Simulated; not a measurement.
# InS (Pnnm): band gap by G0W0 on LDA, part 2 of 2

How far does one-shot GW move the LDA gap of InS (Pnnm)?

LDA, then G0W0 on it, plane waves, PAW. Known limits of the many-body steps: finite bands, screening cutoff and k mesh; no spin-orbit coupling in G0W0; d shells not analysed.

So far. Step 2 (Bands along the symmetry lines): Over mesh and path the gap is 0.513 eV, from k = (0.400, 0.000, 0.000) to k = (0.000, 0.300, 0.000). The least direct gap found is 1.280 eV, at k = (0.000, 0.300, 0.000). On the 6×2×6 mesh alone the same run gives 0.922 eV, so that mesh misses an edge of LDA: 0.922 − 0.513 = +0.409 eV.

The database entry behind the starting cell differs from later determinations by our own check (old, unrefined inner coordinates), so it need not match the best structure at ambient conditions.

In doubt: masses and optical values from hybrid runs of this build are listed as unsure (in some of the runs), which bears on the screening that GW takes from such a start.

## (3) G0W0 on the 4×2×4 mesh

G0W0 replaces the xc potential by a self-energy built once from the orbitals of the start. Levels are corrected in the window of bands that the input names, at points of the mesh.

This step: G0W0 on LDA, plane waves, PAW.

File input.yaml:

```yaml
crystal:
  lattice:
    - [4.443, 0.0, 0.0]
    - [0.0, 10.642, 0.0]
    - [0.0, 0.0, 3.94]
  atoms:
    - { symbol: In, position: [0.125, 0.121, 0.0] }
    - { symbol: In, position: [0.875, 0.879, 0.0] }
    - { symbol: In, position: [0.625, 0.379, 0.5] }
    - { symbol: In, position: [0.375, 0.621, 0.5] }
    - { symbol: S, position: [0.995, 0.355, 0.0] }
    - { symbol: S, position: [0.005, 0.645, 0.0] }
    - { symbol: S, position: [0.495, 0.145, 0.5] }
    - { symbol: S, position: [0.505, 0.855, 0.5] }
kpoints:
  mp_grid: { grid: [4, 2, 4] }
hamiltonian:
  xc: lda
scf:
  occupations: { method: fixed }
gw:
  n_empty_bands: 1021
  ecut_chi: 180.0
  qp_bands: [v2, c2]
  qp_kpoints: band_edges
  screening: { model: contour_deformation }
```

Started as:

```bash
dft run input.yaml --threads 3 --pin off --max-ram 92160MiB --backend cuda --events-out ev --progress --plain --runs-dir out --devices 1 --max-vram 13GiB  # rebuilt from the run's record
```

Numbers of over 12 decimals in the logs are rounded to 6 here.

Output:

```text
GPUs: using 1 of 1 available (devices: 1).
[...]
GPU FFT provider: cuFFT
GPU libraries: cuBLAS 13.8.2, cuFFT 12.4.0, cuSOLVER 12.3.4
Crystal: 8 atoms, lattice volume = 186.293 Å³
Basis set: ecut = 420 eV, 3645 PW (Γ)
Bands: 46, of which v1, the nominal top of the filled ones, is band 38 counted from 1 (37 counted from 0)
Symmetry: 8 space group operations
[...]
k-points: 18 of 32
[...]
GPU buffer pool allocated for 58320 grid points (all kernels)
[...]
SCF iter   1: F=—  HF=-25311.024511 eV  |F-HF|=—  |Δ(HF+E_count)|=         —  Δρ=9.36e-3  dr2=2.11e-1  ethr=1.77e-3  ⟨swp⟩=5.0  Hψ=2647  notcnv=0  defer=105
[...]
SCF iter   7: F=-25310.959558 eV  HF=-25310.959558 eV  |F-HF|=3.86e-9  |Δ(HF+E_count)|=   3.99e-8  Δρ=2.13e-6  dr2=8.96e-9  ethr=1.32e-10  ⟨swp⟩=9.7  Hψ=2969  notcnv=0
SCF 1 converged in 7 iterations: F = -25310.959558 eV  dr2 = 8.96e-9
[...]
NSCF: frozen V_eff on 18 k-points
the band table was solved once the SCF had ended and its energy, with any forces and stress, was formed, with the checks that follow a solve (3205 applications of the Hamiltonian). They found nothing against the state; the energy, forces and stress were not computed again (output.eigenvalues in the input reference)
[...]
G₀W₀ screening: q 1/18
[... further progress lines ...]
SCF converged after 7 iterations
Free energy (F): -25310.959558 eV
[...]
Internal energy: -25310.959558 eV  (E = F + TS)
E sigma→0 (E₀):  -25310.959558 eV
Fermi energy:    7.329736 eV
[...]
--- Band table (eV; the first three rows and the last of 18) ---
  k-point 0: bands = [... 34 lower, 5.6699, 6.1617, 6.2842, 6.5082, 8.6197, 9.7728, 10.5292, 10.8025, ... 4 higher]
  k-point 1: bands = [... 34 lower, 5.9933, 6.2324, 6.2937, 6.4848, 9.6354, 9.8627, 10.0691, 10.8244, ... 4 higher]
  k-point 2: bands = [... 34 lower, 6.3613, 6.3613, 6.5656, 6.5656, 9.3292, 9.3292, 10.1881, 10.1881, ... 4 higher]
  k-point 17: bands = [... 34 lower, 4.7072, 4.7072, 6.4602, 6.4602, 8.3556, 8.3556, 11.4081, 11.4081, ... 4 higher]
--- G₀W₀: contour deformation, 7 samples at zero and on the imaginary axis and 1 off it, 32 q-points, 1021 empty bands' worth ---
  eigenvalues of the whole cell's RPA ε∞ on this k-mesh (on a slab, of 1 + 4πα/V) = 9.0655, 9.3479, 16.1857; static W/v taken at q = 0 is 0.091718
  bands read: the sum over 1059 bands ends inside a degenerate multiplet in 14 slots, whose members it reads at an even weight; the widest, k=2: bands 1059 to 1060 (counted from 1) at 1/2 each
  gw.qp_kpoints: band_edges: 11 of 18 stored k-points solved, in 1 pass; an edge of the gap read off the rows below is read off those points alone
    valence top: of the k-points left out ik 10 came nearest to being solved in a further pass, in band 37 (counted from 1, as in the quasiparticle table): it holds the edge there only if its correction is more favourable than any solved in that band by at least 0.672 eV; those differ by 0.123 eV
    conduction bottom: of the k-points left out ik 11 came nearest to being solved in a further pass, in band 39 (counted from 1, as in the quasiparticle table): it holds the edge there only if its correction is more favourable than any solved in that band by at least 0.476 eV; those differ by 0.154 eV
    ik  band        ε_KS         Σx   Σc(E_QP)       V_xc       Z   E_QP_lin       E_QP  E_QP is
     0    37      6.2842   -18.4005     2.0321   -15.8888  0.7275     5.7993     5.8046  root
     0    38      6.5082   -16.4076     1.1059   -14.9513  0.7379     6.1554     6.1578  root
     0    39      8.6197   -11.7141    -3.4094   -15.3532  0.7646     8.8500     8.8495  root
     0    40      9.7728   -11.8542    -3.9289   -16.0169  0.7368    10.0077    10.0065  root
     2    37      6.5656   -15.4050     0.9354   -14.0705  0.7568     6.1637     6.1665  root
     2    38      6.5656   -15.4050     0.9354   -14.0705  0.7568     6.1637     6.1665  root
     2    39      9.3292    -7.9745    -3.8036   -11.9677  0.7786     9.5194     9.5189  root
     2    40      9.3292    -7.9745    -3.8036   -11.9677  0.7786     9.5194     9.5189  root
     3    37      6.3596   -15.8353     1.2572   -14.1927  0.7392     5.9709     5.9743  root
     3    38      6.3596   -15.8353     1.2572   -14.1927  0.7392     5.9709     5.9743  root
     3    39      8.4094   -11.4895    -3.3066   -15.0043  0.7611     8.6180     8.6176  root
     3    40      8.4094   -11.4895    -3.3066   -15.0043  0.7611     8.6180     8.6176  root
     4    37      6.7366   -16.4190     1.2655   -14.7310  0.7448     6.3108     6.3141  root
     4    38      6.7366   -16.4190     1.2655   -14.7310  0.7448     6.3108     6.3141  root
     4    39      8.9672   -10.2624    -3.8498   -14.3971  0.7667     9.2533     9.2521  root
     4    40      8.9672   -10.2624    -3.8498   -14.3971  0.7667     9.2533     9.2521  root
     6    37      6.3631   -16.3925     1.3806   -14.6136  0.7352     5.9611     5.9647  root
     6    38      7.0164   -17.0841     1.2548   -15.4235  0.7403     6.6076     6.6106  root
     6    39      9.2946   -10.7624    -3.9657   -15.0319  0.7631     9.5999     9.5984  root
     6    40      9.7378   -11.0226    -4.0904   -15.4153  0.7500    10.0417    10.0401  root
     7    37      6.5201   -17.4604     1.5252   -15.4940  0.7391     6.0750     6.0789  root
     7    38      6.8461   -17.1029     1.4157   -15.2453  0.7400     6.4005     6.4043  root
     7    39      9.7227   -11.1172    -4.1848   -15.6452  0.7562    10.0680    10.0658  root
     7    40      9.8650    -9.4179    -4.2500   -13.9971  0.7651    10.1962    10.1942  root
     9    37      6.9309   -16.6914     1.2006   -15.0858  0.7434     6.5229     6.5259  root
     9    38      6.9309   -16.6914     1.2006   -15.0858  0.7434     6.5229     6.5259  root
     9    39      8.9029   -10.6998    -3.8631   -14.8611  0.7669     9.2023     9.2011  root
     9    40      8.9029   -10.6998    -3.8631   -14.8611  0.7669     9.2023     9.2011  root
    12    37      7.1798   -15.8341     0.7424   -14.7353  0.7552     6.8215     6.8235  root
    12    38      7.1798   -15.8341     0.7424   -14.7353  0.7552     6.8215     6.8235  root
    12    39      9.2303    -9.9656    -3.8567   -14.0849  0.7701     9.4939     9.4929  root
    12    40      9.2303    -9.9656    -3.8567   -14.0849  0.7701     9.4939     9.4929  root
    14    37      5.4776   -16.2455     1.9975   -13.7957  0.7183     5.0187     5.0254  root
    14    38      5.4776   -16.2455     1.9975   -13.7957  0.7183     5.0187     5.0254  root
    14    39      9.4808   -11.6864    -3.8080   -15.7599  0.7513     9.7476     9.7463  root
    14    40      9.4808   -11.6864    -3.8080   -15.7599  0.7513     9.7476     9.7463  root
    15    37      7.3297   -16.8037     0.9849   -15.4292  0.7492     6.9378     6.9402  root
    15    38      7.3297   -16.8037     0.9849   -15.4292  0.7492     6.9378     6.9402  root
    15    39      9.1433    -9.1420    -3.9819   -13.4275  0.7741     9.4483     9.4469  root
    15    40      9.1433    -9.1420    -3.9819   -13.4275  0.7741     9.4483     9.4469  root
    17    37      6.4602   -16.7579     1.5348   -14.7693  0.7381     6.0018     6.0063  root
    17    38      6.4602   -16.7579     1.5348   -14.7693  0.7381     6.0018     6.0063  root
    17    39      8.3556   -10.4673    -3.7238   -14.4998  0.7697     8.6655     8.6644  root
    17    40      8.3556   -10.4673    -3.7238   -14.4998  0.7697     8.6655     8.6644  root
```

Wall time 59 s (1 × NVIDIA H100 80GB HBM3 (shared by 6 runs) with 3 threads of AMD EPYC 7R13 (Zen 3), shared host); peak memory 5 GiB; 1.7 min of CPU time.

Numbers from this step:

* bands summed: 1059
* RPA ε∞ on this mesh (eigenvalues): 9.066, 9.348, 16.19
* plane waves in the screening matrix: 1043
* q-points in the mesh: 32
* G0W0 gap over the corrected points: 1.677 eV
* k of the valence top: -0.5, -0.5, 0
* k of the conduction bottom: 0, -0.5, 0
* starting gap on the mesh: 1.026 eV
* Z at the valence top: 0.7492
* Z at the conduction bottom: 0.7611
* least direct G0W0 gap over the corrected points: 2.507 eV

Over 11 of 18 irreducible mesh points the G0W0 gap is 1.677 eV, from k = (-0.500, -0.500, 0.000) to k = (0.000, -0.500, 0.000). The LDA gap of this run on the mesh is 1.026 eV. Other states bound it: the two that bound the G0W0 gap lie 1.080 eV apart in LDA, so state for state the correction is 1.677 − 1.080 = +0.597 eV, while gap against gap it is 1.677 − 1.026 = +0.651 eV. The start of this run differs from the step before in mesh (6×2×6 and 4×2×4).

Labels follow the order of the start: v1 is the top filled band, c1 the lowest empty one; levels that stay degenerate share a row, the window can cut a multiplet, doubted levels are not marked in this list, bands outside the window were not corrected, and the list may be a part of the corrected levels. Levels before and after the correction, in eV, zero at the valence-band top of each column:

```tsv
	conduction bottom	valence top
Kohn-Sham	1.03	0.00
G0W0	1.68	0.00
```

```tsv
	level	occupation	energy (eV)
Kohn-Sham	(0 -0.5 0) v2-v1	2	-0.970
Kohn-Sham	(0 -0.5 0) c1-c2	0	1.080
Kohn-Sham	(-0.5 -0.5 0) v2-v1	2	0.000
Kohn-Sham	(-0.5 -0.5 0) c1-c2	0	1.814
G0W0	(0 -0.5 0) v2-v1	2	-0.966
G0W0	(0 -0.5 0) c1-c2	0	1.677
G0W0	(-0.5 -0.5 0) v2-v1	2	0.000
G0W0	(-0.5 -0.5 0) c1-c2	0	2.507
```

The parts of the quasiparticle energy for the two states that bound the G0W0 gap, in eV on the run's own scale (QP = start + Σx + Σc − Vxc, with Σc at the quasiparticle energy):

```tsv
edge	k	band	start	Σx	Σc	Vxc	Z	QP
valence top	(-0.500, -0.500, 0.000)	37	7.330	−16.804	0.985	−15.429	0.749	6.940
conduction bottom	(0.000, -0.500, 0.000)	39	8.409	−11.489	−3.307	−15.004	0.761	8.618
```

## (4) Spin-orbit coupling in LDA

This run has two-component orbitals with spin-orbit coupling.

This step: DFT, LDA with spin-orbit coupling, plane waves, PAW.

input.yaml, the sections that differ from step 3:

```yaml
kpoints:
  mp_grid: { grid: [6, 2, 6] }
  band_path:
    path:
      - [0.0, 0.0, 0.0]
      - [0.5, 0.0, 0.0]
      - [0.5, 0.5, 0.0]
      - [0.0, 0.5, 0.0]
      - [0.0, 0.0, 0.5]
      - [0.5, 0.0, 0.5]
      - [0.5, 0.5, 0.5]
      - [0.0, 0.5, 0.5]
      - [0.4, 0.0, 0.0]
      - [0.0, 0.3, 0.0]
    npoints: 1
scf:
  occupations: { method: fermi_dirac, width: 0.02 }
  n_extra_bands: 12
magnetization:
  noncollinear: true
  spin_orbit: true
output:
  eigenvalues: true
# crystal, hamiltonian: as in step 3
# gw: removed
```

Output:

```text
[...]
GPUs: using 1 of 1 available (devices: 1).
[...]
non-collinear run that drives no moment, with spin-orbit: no starting moment large enough to seed its density (crystal.atoms[].spin), no starting occupations that ask for one, no magnetisation constraint and no magnetic field, so the semilocal B_xc is pinned to zero
[...]
GPU FFT provider: cuFFT
GPU libraries: cuBLAS 13.8.2, cuFFT 12.4.0, cuSOLVER 12.3.4
Crystal: 8 atoms, lattice volume = 186.293 Å³
Basis set: ecut = 420 eV, 3645 PW (Γ)
Bands: 88, of which v1, the nominal top of the filled ones, is band 76 counted from 1 (75 counted from 0)
Symmetry: 8 space group operations + 8 with time reversal
[...]
k-points: 32 of 72
Projection manifold: j_resolved (fully-relativistic pseudo-atomic orbitals)
[...]
GPU buffer pool allocated for 58320 grid points (all kernels)
[...]
SCF iter   1: F=—  HF=-25318.772084 eV  |F-HF|=—  |Δ(HF+E_count)|=         —  Δρ=2.66e-2  dr2=1.28e0  dr2_m=0.00e0 (ungated)  ethr=3.10e-3  |M|=0.00e0 ∫|m|=0.00e0 μB  |m|>n=0.0e0 m-floor=0.0e0 τ_xc=0.0e0  β_m=0.30  ⟨swp⟩=6.7  Hψ=6540  notcnv=0  defer=2
[...]
spin=Noncollinear: Resta preconditioning applied to the charge; magnetization (m_x, m_y, m_z) channels mix plain (no charge-response kernel on spin).
SCF iter   2: F=—  HF=-25318.563735 eV  |F-HF|=—  |Δ(HF+E_count)|=   2.08e-1  Δρ=1.92e-2  dr2=6.74e-1  dr2_m=0.00e0 (ungated)  ethr=1.69e-3  |M|=0.00e0 ∫|m|=0.00e0 μB  |m|>n=0.0e0 m-floor=0.0e0 τ_xc=0.0e0  β_m=0.65  ⟨swp⟩=1.0  Hψ=1632  notcnv=0  defer=68
[...]
SCF iter   8: F=-25318.345492 eV  HF=-25318.345492 eV  |F-HF|=5.87e-9  |Δ(HF+E_count)|=   2.78e-8  Δρ=2.97e-6  dr2=1.87e-8  dr2_m=0.00e0 (ungated)  ethr=1.32e-10  |M|=0.00e0 ∫|m|=0.00e0 μB  |m|>n=0.0e0 m-floor=0.0e0 τ_xc=0.0e0  ⟨swp⟩=9.9  Hψ=4481  notcnv=0
SCF 1 converged in 8 iterations: F = -25318.345492 eV  dr2 = 1.87e-8
[...]
SCF converged after 8 iterations
Magnetization: |M| = 0.0000 μB,  M = (+0.0000, +0.0000, +0.0000) μB
Absolute magnetization: 0.0000 μB (∫|m|)
  site 0: m = (+0.0000, +0.0000, +0.0000) μB, |m| = 0.0000 μB  (R = 1.05 Å)
  site 1: m = (+0.0000, +0.0000, +0.0000) μB, |m| = 0.0000 μB  (R = 1.05 Å)
  site 2: m = (+0.0000, +0.0000, +0.0000) μB, |m| = 0.0000 μB  (R = 1.05 Å)
  site 3: m = (+0.0000, +0.0000, +0.0000) μB, |m| = 0.0000 μB  (R = 1.05 Å)
  site 4: m = (+0.0000, +0.0000, +0.0000) μB, |m| = 0.0000 μB  (R = 1.05 Å)
  site 5: m = (+0.0000, +0.0000, +0.0000) μB, |m| = 0.0000 μB  (R = 1.05 Å)
  site 6: m = (+0.0000, +0.0000, +0.0000) μB, |m| = 0.0000 μB  (R = 1.05 Å)
  site 7: m = (+0.0000, +0.0000, +0.0000) μB, |m| = 0.0000 μB  (R = 1.05 Å)
Free energy (F): -25318.345492 eV
[...]
Internal energy: -25318.345492 eV  (E = F + TS)
E sigma→0 (E₀):  -25318.345492 eV
Fermi energy:    7.893322 eV
[...]
--- Band table (eV; the first three rows and the last of 32) ---
  k-point 0: bands = [... 72 lower, 6.2862, 6.2862, 6.5173, 6.5173, 8.6207, 8.6207, 9.7718, 9.7718, ... 8 higher]
  k-point 1: bands = [... 72 lower, 6.2743, 6.2743, 6.4265, 6.4265, 9.1617, 9.1617, 9.8189, 9.8189, ... 8 higher]
  k-point 2: bands = [... 72 lower, 6.2842, 6.2842, 6.7340, 6.7340, 9.3398, 9.3398, 9.9322, 9.9322, ... 8 higher]
  k-point 31: bands = [... 72 lower, 6.4564, 6.4564, 6.4564, 6.4564, 8.3568, 8.3568, 8.3568, 8.3568, ... 8 higher]
```

The job ended after 15 s (1 × NVIDIA H100 80GB HBM3 (shared by 6 runs) with 3 threads; peak memory 1.1 GiB; 24 s of CPU time).

This step gave:

```yaml
gap: 0.5172 eV
valence_top_at: k = (0.400, 0.000, 0.000)
conduction_bottom_at: k = (0.000, 0.300, 0.000)
least_direct_gap: 1.281 eV
```

Over mesh and listed points the gap is 0.517 eV, from k = (0.400, 0.000, 0.000) to k = (0.000, 0.300, 0.000). The least direct gap found is 1.281 eV, at k = (0.000, 0.300, 0.000). On the 6×2×6 mesh alone the same run gives 0.926 eV, so that mesh misses an edge of LDA+SOC: 0.926 − 0.517 = +0.409 eV. LDA+SOC against LDA: 0.517 − 0.513 = +0.004 eV, with the same mesh, set of files (read in its fully relativistic form for the spin-orbit run) and cutoff, and both edges at the same k points. The spin-orbit run sees mesh and listed points alone, so its gap is an upper bound: the coupling can move an edge off these points, and the change over the zone, its sign included where it is small, is not known.

## (5) The runs together

Each gap is the least one over the points named; times are wall times on shared hosts, not benchmarks. A G0W0 time includes the run's own self-consistent start. Runs with listed points see these and the mesh alone, so an edge that moves elsewhere is missed. Rows marked * are further runs, not shown as steps, whose inputs differ from the G0W0 step on the same start in the columns given; solver thresholds can differ too.

```tsv
level	mesh	files, cutoff	bands summed, screening	points	gap (eV)	valence top	conduction bottom	least direct gap (eV)	time
LDA	6×2×6	soft_2 PAW, 420 eV	-	mesh and path	0.513	(0.400, 0.000, 0.000)	(0.000, 0.300, 0.000)	1.280	11 s
LDA+SOC	6×2×6	soft_2 PAW, 420 eV	-	mesh and listed points	0.517	(0.400, 0.000, 0.000)	(0.000, 0.300, 0.000)	1.281	15 s
G0W0@LDA*	4×2×4	soft_2 PAW, 420 eV	205, 54 eV	13 of 18 irreducible mesh points	1.670	(-0.500, -0.500, 0.000)	(0.000, -0.500, 0.000)	2.422	18 s
G0W0@LDA*	4×2×4	soft_2 PAW, 420 eV	512, 108 eV	11 of 18 irreducible mesh points	1.680	(-0.500, -0.500, 0.000)	(0.000, -0.500, 0.000)	2.474	28 s
G0W0@LDA	4×2×4	soft_2 PAW, 420 eV	1059, 180 eV	11 of 18 irreducible mesh points	1.677	(-0.500, -0.500, 0.000)	(0.000, -0.500, 0.000)	2.507	59 s
G0W0@LDA*	4×2×4	soft_2 PAW, 420 eV	1059, 180 eV, plasmon pole	11 of 18 irreducible mesh points	1.694	(-0.500, -0.500, 0.000)	(0.000, -0.500, 0.000)	2.524	1.7 min
```

## (6) Outcome

| Quantity | Value |
| --- | --- |
| LDA gap over mesh and path | 0.513 eV, from k = (0.400, 0.000, 0.000) to k = (0.000, 0.300, 0.000) |
| G0W0@LDA gap over 11 of 18 irreducible mesh points | 1.677 eV, from k = (-0.500, -0.500, 0.000) to k = (0.000, -0.500, 0.000) |
| LDA+SOC gap over mesh and listed points | 0.517 eV |
| GW settings | 4×2×4 mesh, 1021 empty bands, screening to 180 eV |
| known limits | finite bands, screening cutoff and k mesh; no spin-orbit coupling in G0W0; d shells not analysed |

Over 11 of 18 irreducible mesh points the G0W0 gap is 1.677 eV, from k = (-0.500, -0.500, 0.000) to k = (0.000, -0.500, 0.000). The LDA gap of this run on the mesh is 1.026 eV. Other states bound it: the two that bound the G0W0 gap lie 1.080 eV apart in LDA, so state for state the correction is 1.677 − 1.080 = +0.597 eV, while gap against gap it is 1.677 − 1.026 = +0.651 eV. The valence state moves by 6.940 − 7.330 = −0.390 eV and the conduction state by 8.618 − 8.409 = +0.209 eV, on the run's own scale; with 205 bands the edge states move by +0.172 and +0.762 eV, so the split between the edges depends on the bands and cutoff. Over mesh and path, LDA puts the valence top at k = (0.400, 0.000, 0.000) and conduction bottom at k = (0.000, 0.300, 0.000), where no G0W0 correction was computed. The G0W0 gap over the whole zone is therefore not known from this run; at its settings it can only be equal to or under the 1.677 eV found, and no correction is carried over from another point. For the start itself the gap is 0.513 eV over mesh and path and 1.026 eV on the mesh of the G0W0 run, in runs that differ in mesh (6×2×6 and 4×2×4). From 205 bands and 54 eV to 1059 bands and 180 eV the gap moves by 1.677 − 1.670 = +0.007 eV (rung by rung 1.670, 1.680, 1.677 eV); bands and screening cutoff rise together, so their parts are not told apart. The three highest rungs (1.670, 1.680, 1.677 eV) lie within 0.01 eV and show no trend, so no line is drawn. With the plasmon pole model in place of the contour deformation model and all else as in the G0W0@LDA row with 1059 bands, the gap differs by 1.694 − 1.677 = +0.017 eV. G0W0 on other starts in this series, not shown as steps and not all at these settings: 2.105 eV on HSE06 (4×2×4, soft_2 PAW, 1059 bands, 180 eV) and 2.262 eV on PBE0 (4×2×4, soft_2 PAW, 1059 bands, 180 eV). LDA+SOC against LDA: 0.517 − 0.513 = +0.004 eV, with the same mesh, set of files (read in its fully relativistic form for the spin-orbit run) and cutoff, and both edges at the same k points. The spin-orbit run sees mesh and listed points alone, so its gap is an upper bound: the coupling can move an edge off these points, and the change over the zone, its sign included where it is small, is not known. What spin-orbit coupling does to the G0W0 levels was not computed, so no sum with the G0W0 gap is formed. For the further run with 512 bands on the 4×2×4 mesh, the program warns: eigensolver not converged. The G0W0 runs are scalar-relativistic. One-shot GW is known to converge slowly in bands for compounds with shallow d shells. The cell holds In; the filling of the d shell and its place against the gap were not analysed here. No pair of G0W0 runs that differ in the mesh alone is shown (4×2×4 is a supercell whose nearest images lie 16 Å apart), so the error from the mesh is not known here. G0W0@LDA runs of this series with other atomic data on the same mesh, not shown as steps, give 1.677 eV (hard PAW, 710 eV, 1568 bands, screening to 234 eV); where bands and cutoffs differ too, the part of the files is not isolated.

[Paths, hosts, dates, memory and timing lines, banners, echoed tables and standing remarks are left out of the program output.]

[Logs are printed without paths, hosts, clocks, repeated set-up lines and the standing remarks that a program may print on its own settings, such as how far it seeks lower states.]

[Runs of the session that timed out or met a known fault of the program may be left out.]

[Cells called generated may have been cut or substituted from an entry of the Crystallography Open Database or the Materials Project.]

[Hosts, paths, dates, database ids (printed as entryN), source tags and the programs' standing remarks are cut or masked in the printed files.]

[Where an RPA ε∞ is given, it is that of the G0W0 mesh and is not shown converged in it. Names of k-points follow the symmetry that the program found, which can be lower than the space group named. Band edges on a path are those of the sampled points; other points can move an edge, and change direct to indirect where valleys lie close.]

[Hybrid gaps are those of their k-mesh and are not shown converged in it.]
